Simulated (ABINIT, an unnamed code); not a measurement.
Two runs on LiH (Fm-3m).

The database entry behind the starting cell differs from later determinations by our own check (the deuteride, about 0.2 % short), so it need not match the best structure at ambient conditions.

```xyz
2
Lattice="0.0000 2.0368 2.0368 2.0368 0.0000 2.0368 2.0368 2.0368 0.0000" Properties=species:S:1:pos:R:3 pbc="T T T"
Li    0.0000    0.0000    0.0000
H     2.0367    2.0368    2.0368
```

The cell and positions come from the Crystallography Open Database and are kept as given unless a step says otherwise.

The first (ABINIT, G0W0 on PBE, norm-conserving files, 6×6×6 mesh, 46 bands, screening to 141.5 eV, Godby-Needs plasmon pole) moved the gap on the mesh from 3.02 eV to 4.85 eV.

Question: What gap does the second give (ABINIT, one-shot COHSEX on PBE, norm-conserving files, 6×6×6 mesh, 46 bands, screening to 141.5 eV, static)?

5.91 eV, that is +1.06 eV from the first. The static limit lacks the factor Z and usually overshoots.

In the one-shot COHSEX run levels were corrected at 2 k points alone, so a gap called «on the mesh» is the least over those, and an edge elsewhere would be missed.

Wall times in the study that this comes from, which may hold more runs than are used here (ABINIT, PBE, LiH, 2 atoms, cutoff 33 Ha), all on 1 thread of Intel Xeon Platinum 8375C at 2.90GHz (Ice Lake), shared host:

| run | k-mesh | bands | screening cutoff | frequencies | wall time |
| --- | --- | --- | --- | --- | --- |
| SCF | 8×8×8 | – | – | – | 3.9 s |
| states at fixed density | 6×6×6 | 120 | – | – | 36 s |
| screening | 6×6×6 | 46 | 5.2 Ha | plasmon pole | 10 s |
| G0W0 self-energy | 6×6×6 | 46 | 5.2 Ha | plasmon pole | 3.7 s |
| one-shot COHSEX self-energy | 6×6×6 | 46 | 5.2 Ha | – | 1.5 s |

Each time is that of one step. Some steps read the files of earlier runs, which need not all be listed here.

[Paths, hosts, dates, memory and timing lines, banners, echoed tables and standing remarks are left out of the program output.]

[Logs are printed without paths, hosts, clocks, repeated set-up lines and the standing remarks that a program may print on its own settings, such as how far it seeks lower states.]

[Runs of the session that timed out or met a known fault of the program may be left out.]

[Hosts, paths, dates, database ids (printed as entryN), source tags and the programs' standing remarks are cut or masked in the printed files.]

[G0W0 gaps are taken among the corrected bands and points alone; a level outside them can change the order at an edge.]

[Where the unnamed code stands beside ABINIT at settings called matched, ABINIT's density can come from a denser mesh and the files from another edition; pairs whose starting gaps differed by over 0.03 eV were left out, so agreement reads better than it is.]
